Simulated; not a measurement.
# Angle-resolved view of the (001) face of TiSi2 (24-atom slab), part 3 of 4

Aim: the bands that angle-resolved photoemission would see on the (001) face of TiSi2 (24-atom slab), and the vacuum level.

DFT, PBE, plane-wave PAW, scalar-relativistic; PAW set soft_1.

So far. Step 2 (The crystal that the slab is cut from): At the Fermi level the DOS is 2.18 states/eV a cell, and on the broadened curves Ti 3d holds 70 % of the total there.

### 4. Bands by layer (continued)

Shapes are the site's partial DOS without matrix elements, which overweights lines from ligand s bands. Intensity against emission energy less the core level's binding energy, zero at the Fermi level; read off at these points; values in % of the unpolarised maximum:

| emission energy less the core level's binding energy (eV) | Si K-beta | Si K-beta, E along x | Si K-beta, E along y | Si K-beta, E along z | Si L2,3 | Ti L-alpha |
| --- | --- | --- | --- | --- | --- | --- |
| -14.00 | 1.26 | 1.26 | 1.20 | 1.31 | 3.02 | 0.177 |
| -13.50 | 1.62 | 1.62 | 1.53 | 1.70 | 4.72 | 0.209 |
| -13.00 | 2.26 | 2.25 | 2.11 | 2.41 | 9.21 | 0.258 |
| -12.50 | 3.47 | 3.44 | 3.21 | 3.74 | 19.9 | 0.343 |
| -12.00 | 5.52 | 5.48 | 5.11 | 5.97 | 36.0 | 0.497 |
| -11.50 | 8.42 | 8.39 | 7.81 | 9.07 | 53.9 | 0.768 |
| -11.00 | 11.7 | 11.7 | 10.8 | 12.6 | 71.4 | 1.18 |
| -10.50 | 14.3 | 14.7 | 12.6 | 15.6 | 79.2 | 1.67 |
| -10.00 | 16.3 | 17.4 | 13.4 | 18.2 | 78.1 | 2.24 |
| -9.50 | 18.5 | 19.9 | 15.0 | 20.7 | 80.5 | 2.96 |
| -9.00 | 20.8 | 21.4 | 17.8 | 23.0 | 85.1 | 3.81 |
| -8.50 | 23.1 | 22.9 | 21.6 | 24.8 | 93.1 | 4.94 |
| -8.00 | 24.9 | 24.1 | 25.2 | 25.3 | 99.9 | 6.14 |
| -7.50 | 25.2 | 24.4 | 27.4 | 23.9 | 97.7 | 6.80 |
| -7.00 | 25.9 | 24.8 | 29.3 | 23.4 | 97.5 | 7.29 |
| -6.50 | 27.5 | 26.4 | 32.0 | 24.2 | 95.9 | 7.62 |
| -6.00 | 31.2 | 31.1 | 36.5 | 26.1 | 86.2 | 7.98 |
| -5.50 | 40.2 | 43.4 | 45.3 | 31.8 | 56.5 | 8.49 |
| -5.00 | 54.0 | 60.6 | 59.3 | 42.2 | 40.1 | 10.4 |
| -4.50 | 63.9 | 67.1 | 70.3 | 54.2 | 39.3 | 13.0 |
| -4.00 | 71.4 | 66.7 | 77.8 | 69.6 | 42.5 | 16.3 |
| -3.50 | 79.0 | 69.3 | 82.0 | 85.6 | 43.4 | 20.9 |
| -3.00 | 87.7 | 77.2 | 87.3 | 98.5 | 41.2 | 28.7 |
| -2.50 | 97.2 | 89.1 | 96.2 | 106 | 39.9 | 41.6 |
| -2.33 | 99.1 | 92.7 | 98.0 | 107 | 38.6 | 47.2 |
| -2.22 | 99.8 | 94.7 | 98.4 | 106 | 37.4 | 51.2 |
| -2.12 | 100.0 | 96.3 | 98.3 | 105 | 36.1 | 55.2 |
| -2.00 | 99.8 | 97.9 | 97.7 | 104 | 34.5 | 60.5 |
| -1.62 | 96.0 | 101 | 92.8 | 94.7 | 29.4 | 80.9 |
| -1.50 | 93.6 | 99.9 | 90.2 | 90.6 | 27.9 | 87.4 |
| -1.00 | 75.4 | 83.1 | 72.5 | 70.4 | 21.4 | 99.4 |
| -0.50 | 49.8 | 52.2 | 48.1 | 48.4 | 14.9 | 79.8 |
| 0.00 | 26.7 | 26.2 | 25.9 | 26.9 | 7.53 | 42.0 |
| 0.50 | 11.6 | 11.2 | 11.3 | 11.7 | 1.95 | 11.7 |
| 1.00 | 5.78 | 5.73 | 5.66 | 5.76 | 0.808 | 3.44 |

Recipe: projected DOS times atomic cross section and asymmetry factor (linear light, 30° from the polarisation), occupied states only, Fermi edge at 20 K, a Lorentzian width of 0.2 eV growing by 0.05 eV per eV of binding energy, and a resolution of 0.15 eV. Each atom is damped by exp[−depth/(λ cos θ)], θ = 30° from the normal, λ from the universal curve. Curves are cut 10 eV under the photon energy, above any shell that the free atom's threshold puts out of reach, or at the lower edge of the window: 11.2 eV at 21.2 eV, 14.4 eV at 100 eV, 14.4 eV at 400 eV, 14.4 eV at 1486.7 eV and 14.4 eV at 5950 eV. A star in tables and legends marks shells that hold the states left over by the projection (1.8 % of the filled ones), a stand-in for orbitals that the files don't project on. Matrix elements of the solid and inelastic losses aren't modelled, nor non-dipole terms, which matter above 3 keV.

How the area divides among the shells (%):

| shell | 21.2 eV | 100 eV | 400 eV | 1486.7 eV | 5950 eV |
| --- | --- | --- | --- | --- | --- |
| Si 3s | 6.6 | 12.9 | 33.1 | 68.6 | 85.2 |
| Si 3p | 10.8 | 21.3 | 28.5 | 16.7 | 4.5 |
| Ti 4s | 0.6 | 0.6 | 1.9 | 5.0 | 9.0 |
| Ti 3d | 81.6 | 65.0 | 35.9 | 9.0 | 1.0 |

Regions along c: top from 18.7 to 26.0 Å, middle from 11.2 to 17.7 Å.

States with weight above 0.08 nearest the zero at (½,0) of the zone, within the window kept, -7.6 to 2.2 eV (levels that the program groups as degenerate share a row):

```csv
E (eV),"weight, total","weight, top","weight, middle"
-1.10,2.00,0.37,0.84
-0.93,2.00,0.76,0.32
-0.89,2.00,0.29,1.02
-0.85,2.00,0.64,0.48
-0.75,2.00,0.16,1.51
-0.63,2.00,0.77,0.33
-0.18,2.00,0.76,0.28
0.68,2.00,0.51,0.75
0.89,2.00,0.45,0.78
1.11,2.00,0.39,1.04
```

States with weight above 0.08 nearest the zero at (0,½) of the zone, within the window kept, -7.6 to 2.2 eV (levels that the program groups as degenerate share a row):

| E (eV) | weight, total | weight, top | weight, middle |
| --- | --- | --- | --- |
| -1.08 | 2.00 | 0.33 | 1.04 |
| -1.04 | 2.00 | 0.91 | 0.09 |
| -0.67 | 2.00 | 0.65 | 0.48 |
| -0.16 | 2.00 | 0.43 | 0.87 |
| 0.03 | 2.00 | 0.17 | 1.23 |
| 0.16 | 2.00 | 0.85 | 0.20 |
| 0.25 | 2.00 | 0.84 | 0.16 |
| 0.46 | 2.00 | 0.92 | 0.11 |
| 0.79 | 2.00 | 0.17 | 1.37 |
| 1.06 | 2.00 | 0.74 | 0.40 |

The largest force component on a free atom is 0.024 eV/Å, so the atoms are at rest for these settings too. At the Fermi level the DOS is 11.70 states/eV a cell, and on the broadened curves Ti 3d holds 62 % of the total there.

### 5. Z+1 stand-in on atom 3

System of this step: Ti7VSi16. The cell holds 24 atoms: 16 Si, 1 V and 7 Ti. Cell: a = 4.760 Å, b = 8.236 Å, c = 28.915 Å, α = 90.0°, β = 90.0°, γ = 149.9°. It derives from TiSi2. Regions: L1, 3 atoms (2 Si and 1 V); L2, 3 atoms (2 Si and 1 Ti); L3, 3 atoms (2 Si and 1 Ti); mid, 6 atoms (4 Si and 2 Ti); rest, 9 atoms (6 Si and 3 Ti). Vacuum lies along c.

An atom with a screened core hole acts much like the next element, so total energies with that element on different sites give core-level shifts.

input.yaml reads:

```yaml
crystal:
  lattice:
    - [4.7595489545, 0.0, 0.0]
    - [-7.1258533791, 4.1296379527, 0.0]
    - [0.0, 0.0, 28.91525]
  atoms:
    - { symbol: Si, position: [0.9782880384, 0.1490165286, 0.7592179818] }
    - { symbol: Si, position: [1.0217119616, 0.8509834714, 0.7592179818] }
    - { symbol: V, position: [1.0, 0.5, 0.7598207398] }
    - { symbol: Si, position: [0.5018732775, 0.1632802352, 0.685047317] }
    - { symbol: Si, position: [0.4981267225, 0.8367197648, 0.685047317] }
    - { symbol: Ti, position: [0.5, 0.5, 0.6857001666] }
    - { symbol: Si, position: [0.9942029558, 0.660012036, 0.6105760252] }
    - { symbol: Si, position: [1.0057970442, 0.339987964, 0.6105760252] }
    - { symbol: Ti, position: [1.0, 1.0, 0.6108998824] }
    - { symbol: Si, position: [0.5, 0.333, 0.536844745] }
    - { symbol: Si, position: [0.5, 0.667, 0.536844745] }
    - { symbol: Ti, position: [0.5, 1.0, 0.536844745] }
    - { symbol: Si, position: [1.0, 0.167, 0.463155255] }
    - { symbol: Si, position: [1.0, 0.833, 0.463155255] }
    - { symbol: Ti, position: [1.0, 0.5, 0.463155255] }
    - { symbol: Si, position: [0.5057970442, 0.839987964, 0.3894239748] }
    - { symbol: Si, position: [0.4942029558, 0.160012036, 0.3894239748] }
    - { symbol: Ti, position: [0.5, 0.5, 0.3891001176] }
    - { symbol: Si, position: [0.9981267225, 0.3367197648, 0.314952683] }
    - { symbol: Ti, position: [1.0, 1.0, 0.3142998334] }
    - { symbol: Si, position: [1.0018732775, 0.6632802352, 0.314952683] }
    - { symbol: Si, position: [0.5217119616, 0.3509834714, 0.2407820182] }
    - { symbol: Si, position: [0.4782880384, 0.6490165286, 0.2407820182] }
    - { symbol: Ti, position: [0.5, 1.0, 0.2401792602] }
kpoints:
  mp_grid: { grid: [16, 10, 1] }
scf:
  occupations: { method: fermi_dirac, width: 0.05 }
  n_extra_bands: 20
hamiltonian:
  xc: pbe
  pseudopotentials: { kind: paw, paw: { folder: soft_1 } }
output:
  forces: true
  write_potential: true
  volumetric_format: []
efield:
  axis: 3
  dipole_correction: true
```

Command:

```sh
> dft run input.yaml --threads 4 --pin off --max-ram 14336MiB --backend cpu --events-out ev --progress --plain --runs-dir out
```

Numbers of over 12 decimals in the logs are rounded to 6 here.

What it wrote:

```text
[...]
Crystal: 24 atoms, lattice volume = 568.335 Å³
Basis set: ecut = 420 eV, 10991 PW (Γ), exchange–correlation on 64×120×400 points (8 copies of the dense FFT grid, shifted against one another)
Bands: 101, of which v1, the nominal top of the filled ones, is band 81 counted from 1 (80 counted from 0)
Symmetry: 2 space group operations
[...]
k-points: 82 of 160
[...]
SCF iter   1: F=—  HF=-30597.754999 eV  |F-HF|=—  |Δ(HF+E_count)|=         —  Δρ=4.41e-2  dr2=1.40e2  ethr=3.10e-3  p=-0.000 e·Å  D=-1.22e-6 V/Å  ΔV_dip=0.00 eV  dr2_dipole=2.94e0  V_vac-E_F(+/−)=7.74/7.74 eV  ⟨swp⟩=10.4  Hψ=48780  notcnv=0  defer=33
efield: sawtooth ramp at fractional position 0.9500 (placed from the atoms, in the widest stretch of the axis that holds none; the zero of the levels goes with the place), width 0.1000; the density the first Hamiltonian is built on has a dipole p = -0.000 e·Å; the dipole correction subtracts the counter field D = -1.22e-6 V/Å, which shifts the + side's vacuum level by +0.00 eV against the − side's; the planar-averaged density in the ramp window peaks in size at 4.0e-5 e/Å³
[...]
SCF iter   2: F=—  HF=-30596.996948 eV  |F-HF|=—  |Δ(HF+E_count)|=   7.58e-1  Δρ=6.28e-2  dr2=2.64e2  ethr=3.10e-3  p=0.024 e·Å  D=7.53e-3 V/Å  ΔV_dip=-0.22 eV  dr2_dipole=2.88e1  V_vac-E_F(+/−)=1.73/1.94 eV  ⟨swp⟩=10.9  Hψ=31201  notcnv=0  defer=538
[...]
SCF iter  12: F=-30590.973013 eV  HF=-30590.973013 eV  |F-HF|=4.78e-8  |Δ(HF+E_count)|=   1.81e-7  Δρ=2.75e-6  dr2=9.31e-8  ethr=6.21e-11  p=-0.025 e·Å  D=-8.10e-3 V/Å  ΔV_dip=0.23 eV  dr2_dipole=7.24e-9  V_vac-E_F(+/−)=3.92/3.68 eV  ⟨swp⟩=30.9  Hψ=90070  notcnv=0
WARN: efield: at this solve's end the planar-averaged density reaches 1.90e-5 e/Å³ inside the ramp window [0.9154, 0.0846] (bound 1e-5 e/Å³); the window's nearer edge stands 4.50 Å from this solve's nearest atom along the axis. Its work functions, free energy, forces, stress, dipole, levels and responses can be off, and this figure does not tell by how much. A short vacuum, a low `basis.ecutwfc` or `basis.ecutrho_ratio` and negative occupations (`scf.occupations.method`) can put density there. See the manual's quickstart, § The vacuum guard
SCF 1 converged in 12 iterations: F = -30590.973013 eV  dr2 = 9.31e-8
[...]
SCF converged after 12 iterations
Free energy (F): -30590.973013 eV
[...]
Internal energy: -30590.850401 eV  (E = F + TS)
E sigma→0 (E₀):  -30590.911707 eV
Entropy (-TS):   -0.122612 eV (-5.109 meV/atom)
Fermi energy:    6.028009 eV
Dipole field:    D = -0.008166 V/Å  (p = -0.025649 e·Å, saw-weighted, corrected)
Work function:   Φ+ = 3.9170 eV   Φ− = 3.6808 eV
Levels:          The Fermi level and band energies are counted from a zero that moves with the ramp; work functions are not
Vacuum region:   at the solve's end the planar-averaged density reaches 1.90e-5 e/Å³ inside the ramp window [0.9154, 0.0846] (bound 1e-5 e/Å³)
[...]
--- Forces (eV/Å), atoms counted from 1 ---
  atom   1  Si    -0.01216274    -0.13757524     0.33018709
  atom   2  Si     0.01216274     0.13757524     0.33018709
  atom   3  V      0.00000000     0.00000000    -1.61685022
  atom   4  Si     0.04517229     0.15935448     0.43021319
  atom   5  Si    -0.04517229    -0.15935448     0.43021319
  atom   6  Ti     0.00000000     0.00000000     0.03174548
  atom   7  Si    -0.01908936    -0.01410934     0.02016257
  atom   8  Si     0.01908936     0.01410934     0.02016257
  atom   9  Ti     0.00000000     0.00000000     0.00007118
  atom  10  Si    -0.21279176     0.04865414     0.02731866
  atom  11  Si     0.21279176    -0.04865414     0.02731866
  atom  12  Ti     0.00000000     0.00000000     0.11483843
  atom  13  Si     0.21007128    -0.05982435    -0.02846846
  atom  14  Si    -0.21007128     0.05982435    -0.02846846
  atom  15  Ti     0.00000000     0.00000000    -0.08588313
  atom  16  Si     0.00195935     0.00172633     0.00706741
  atom  17  Si    -0.00195935    -0.00172633     0.00706741
  atom  18  Ti     0.00000000     0.00000000     0.00425131
  atom  19  Si     0.00709873    -0.01243460    -0.00359610
  atom  20  Ti     0.00000000     0.00000000    -0.00446793
  atom  21  Si    -0.00709873     0.01243460    -0.00359610
  atom  22  Si    -0.01312013    -0.01085583    -0.01498414
  atom  23  Si     0.01312013     0.01085583    -0.01498414
  atom  24  Ti     0.00000000     0.00000000     0.02055959
  max |Σ_I F_I| component: 6.52e-5 eV/Å
--- Band table (eV; the first three rows and the last of 82) ---
  k-point 0: bands = [... 77 lower, 4.8731, 4.8990, 4.9520, 5.1642, 6.1187, 6.2004, 6.2531, 6.3492, ... 16 higher]
  k-point 1: bands = [... 77 lower, 4.8567, 4.9262, 4.9355, 5.4048, 6.0211, 6.1285, 6.2450, 6.2997, ... 16 higher]
  k-point 2: bands = [... 77 lower, 4.9987, 5.0824, 5.2786, 5.5943, 5.9067, 5.9880, 6.0973, 6.2984, ... 16 higher]
  k-point 81: bands = [... 77 lower, 5.9428, 6.0146, 6.0719, 6.1152, 6.2581, 6.6985, 6.8127, 6.8589, ... 16 higher]
```

Run time: 7.3 min. Hardware: 4 threads of Intel Xeon at 2.50GHz (Skylake/Cascade Lake), shared host; peak memory 3.6 GiB.

This run has no spin polarisation, although V can carry a moment.

Numbers from this step:

- free energy: -30590.9730 eV
- energy at zero smearing: -30590.9117 eV
- smearing term TS: 0.1226 eV
- Fermi energy: 6.028 eV
- symmetry operations: 2

### 6. Z+1 stand-in on atom 1

A self-consistent run at this geometry gives its density, potential and energy.

System of this step: Ti8Si15P. The cell holds 24 atoms: 1 P, 15 Si and 8 Ti. Its edges and angles: a = 4.760 Å, b = 8.236 Å, c = 28.915 Å, α = 90.0°, β = 90.0°, γ = 149.9°. It derives from TiSi2. Regions: L1, 3 atoms (1 P, 1 Si and 1 Ti); L2, 3 atoms (2 Si and 1 Ti); L3, 3 atoms (2 Si and 1 Ti); mid, 6 atoms (4 Si and 2 Ti); rest, 9 atoms (6 Si and 3 Ti). Vacuum lies along c.

The same swap on atom 1.

input.yaml, as its differences from that of step 5:

```diff
@@ -6,5 +6,5 @@
   atoms:
-    - { symbol: Si, position: [0.9782880384, 0.1490165286, 0.7592179818] }
+    - { symbol: P, position: [0.9782880384, 0.1490165286, 0.7592179818] }
     - { symbol: Si, position: [1.0217119616, 0.8509834714, 0.7592179818] }
-    - { symbol: V, position: [1.0, 0.5, 0.7598207398] }
+    - { symbol: Ti, position: [1.0, 0.5, 0.7598207398] }
     - { symbol: Si, position: [0.5018732775, 0.1632802352, 0.685047317] }
```

What it wrote:

```text
[...]
Crystal: 24 atoms, lattice volume = 568.335 Å³
Basis set: ecut = 420 eV, 10991 PW (Γ), exchange–correlation on 64×120×400 points (8 copies of the dense FFT grid, shifted against one another)
Bands: 101, of which v1, the nominal top of the filled ones, is band 81 counted from 1 (80 counted from 0)
Symmetry: 1 space group operations
[...]
k-point 0: bands = [... 77 lower, 4.9176, 4.9449, 4.9982, 5.1404, 5.6948, 6.2285, 6.3029, 6.3488, ... 16 higher]
  k-point 1: bands = [... 77 lower, 4.9005, 4.9595, 4.9813, 5.3970, 5.6696, 6.1434, 6.2185, 6.3310, ... 16 higher]
  k-point 2: bands = [... 77 lower, 5.0407, 5.1217, 5.3009, 5.5719, 5.6886, 5.9996, 6.0466, 6.3316, ... 16 higher]
  k-point 81: bands = [... 77 lower, 5.9932, 6.0632, 6.1218, 6.2727, 6.3146, 6.7393, 6.8732, 6.9222, ... 16 higher]
[key lines of the parts left out:]
SCF converged after 11 iterations
Free energy (F): -30299.374545 eV
Fermi energy:    6.079952 eV
Dipole field:    D = -0.004908 V/Å  (p = -0.015416 e·Å, saw-weighted, corrected)
Work function:   Φ+ = 3.8161 eV   Φ− = 3.6741 eV
```

The job ended after 6.7 min (4 threads; peak memory 3.6 GiB).

Numbers from this step:

- free energy: -30299.3745 eV
- energy at zero smearing: -30299.3216 eV
- smearing term TS: 0.1058 eV
- Fermi energy: 6.080 eV
- symmetry operations: 1

### 7. Z+1 stand-in on atom 6

System of this step: Ti7VSi16. The cell holds 24 atoms: 16 Si, 7 Ti and 1 V. Its edges and angles: a = 4.760 Å, b = 8.236 Å, c = 28.915 Å, α = 90.0°, β = 90.0°, γ = 149.9°. It derives from TiSi2. Regions: L1, 3 atoms (2 Si and 1 Ti); L2, 3 atoms (2 Si and 1 V); L3, 3 atoms (2 Si and 1 Ti); mid, 6 atoms (4 Si and 2 Ti); rest, 9 atoms (6 Si and 3 Ti). Vacuum lies along c.

The same swap on atom 6.

input.yaml, as its differences from that of step 6:

```diff
@@ -6,3 +6,3 @@
   atoms:
-    - { symbol: P, position: [0.9782880384, 0.1490165286, 0.7592179818] }
+    - { symbol: Si, position: [0.9782880384, 0.1490165286, 0.7592179818] }
     - { symbol: Si, position: [1.0217119616, 0.8509834714, 0.7592179818] }
@@ -11,3 +11,3 @@
     - { symbol: Si, position: [0.4981267225, 0.8367197648, 0.685047317] }
-    - { symbol: Ti, position: [0.5, 0.5, 0.6857001666] }
+    - { symbol: V, position: [0.5, 0.5, 0.6857001666] }
     - { symbol: Si, position: [0.9942029558, 0.660012036, 0.6105760252] }
```

What it wrote:

```text
[...]
Crystal: 24 atoms, lattice volume = 568.335 Å³
Basis set: ecut = 420 eV, 10991 PW (Γ), exchange–correlation on 64×120×400 points (8 copies of the dense FFT grid, shifted against one another)
Bands: 101, of which v1, the nominal top of the filled ones, is band 81 counted from 1 (80 counted from 0)
Symmetry: 2 space group operations
[...]
k-point 0: bands = [... 77 lower, 4.8992, 4.9276, 4.9794, 5.1618, 6.1328, 6.1909, 6.3017, 6.5321, ... 16 higher]
  k-point 1: bands = [... 77 lower, 4.8742, 4.9478, 4.9573, 5.4059, 6.0709, 6.1918, 6.3128, 6.3472, ... 16 higher]
  k-point 2: bands = [... 77 lower, 5.0162, 5.1041, 5.2841, 5.6643, 5.9670, 6.0330, 6.1291, 6.3881, ... 16 higher]
  k-point 81: bands = [... 77 lower, 5.8350, 6.0479, 6.0838, 6.1047, 6.2988, 6.4628, 6.8204, 6.8562, ... 16 higher]
[key lines of the parts left out:]
SCF converged after 12 iterations
Free energy (F): -30591.382742 eV
Fermi energy:    6.083306 eV
Dipole field:    D = -0.004180 V/Å  (p = -0.013128 e·Å, saw-weighted, corrected)
Work function:   Φ+ = 3.7902 eV   Φ− = 3.6693 eV
```

The job ended after 7.2 min (4 threads; peak memory 3.6 GiB; 28 min of CPU time).

This step gave:

| Quantity | Value |
| --- | --- |
| free energy | -30591.3827 eV |
| energy at zero smearing | -30591.3264 eV |
| smearing term TS | 0.1127 eV |
| Fermi energy | 6.083 eV |
| symmetry operations | 2 |

### 8. Z+1 stand-in on atom 4

System of this step: Ti8Si15P. The cell holds 24 atoms: 15 Si, 8 Ti and 1 P. Its edges and angles: a = 4.760 Å, b = 8.236 Å, c = 28.915 Å, α = 90.0°, β = 90.0°, γ = 149.9°. It derives from TiSi2. Regions: L1, 3 atoms (2 Si and 1 Ti); L2, 3 atoms (1 P, 1 Ti and 1 Si); L3, 3 atoms (2 Si and 1 Ti); mid, 6 atoms (4 Si and 2 Ti); rest, 9 atoms (6 Si and 3 Ti). Vacuum lies along c.

The same swap on atom 4.

input.yaml, as its differences from that of step 7:

```diff
@@ -9,5 +9,5 @@
     - { symbol: Ti, position: [1.0, 0.5, 0.7598207398] }
-    - { symbol: Si, position: [0.5018732775, 0.1632802352, 0.685047317] }
+    - { symbol: P, position: [0.5018732775, 0.1632802352, 0.685047317] }
     - { symbol: Si, position: [0.4981267225, 0.8367197648, 0.685047317] }
-    - { symbol: V, position: [0.5, 0.5, 0.6857001666] }
+    - { symbol: Ti, position: [0.5, 0.5, 0.6857001666] }
     - { symbol: Si, position: [0.9942029558, 0.660012036, 0.6105760252] }
```

What it wrote:

```text
[...]
Crystal: 24 atoms, lattice volume = 568.335 Å³
Basis set: ecut = 420 eV, 10991 PW (Γ), exchange–correlation on 64×120×400 points (8 copies of the dense FFT grid, shifted against one another)
Bands: 101, of which v1, the nominal top of the filled ones, is band 81 counted from 1 (80 counted from 0)
Symmetry: 1 space group operations
[...]
k-point 0: bands = [... 77 lower, 4.9395, 4.9553, 5.0159, 5.1785, 6.1265, 6.2763, 6.3504, 6.5505, ... 16 higher]
  k-point 1: bands = [... 77 lower, 4.9175, 4.9715, 5.0054, 5.4338, 6.0689, 6.2577, 6.3401, 6.3815, ... 16 higher]
  k-point 2: bands = [... 77 lower, 5.0633, 5.1422, 5.3252, 5.6637, 5.9608, 6.0751, 6.1080, 6.4267, ... 16 higher]
  k-point 81: bands = [... 77 lower, 5.9173, 6.0970, 6.1177, 6.2075, 6.3484, 6.4951, 6.8826, 6.9356, ... 16 higher]
[key lines of the parts left out:]
SCF converged after 12 iterations
Free energy (F): -30299.189063 eV
Fermi energy:    6.128341 eV
Dipole field:    D = -0.003857 V/Å  (p = -0.012113 e·Å, saw-weighted, corrected)
Work function:   Φ+ = 3.7915 eV   Φ− = 3.6800 eV
```

It took 6.7 min on 4 threads; peak memory 3.6 GiB.

Numbers from this step:

```yaml
free_energy: -30299.1891 eV
energy_at_zero_smearing: -30299.1356 eV
smearing_term_ts: 0.1069 eV
fermi_energy: 6.128 eV
symmetry_operations: 1
```

(Continued in part 4 of 4.)

[Logs are printed without paths, hosts, clocks, repeated set-up lines and the standing remarks that a program may print on its own settings, such as how far it seeks lower states.]

[Hosts, paths, dates, database ids (printed as entryN), source tags and the programs' standing remarks are cut or masked in the printed files.]

[Maps of the electrostatic potential energy from the program leave out the sawtooth potential of an applied field or a dipole correction, so their vacuum need not be flat; work functions include it.]
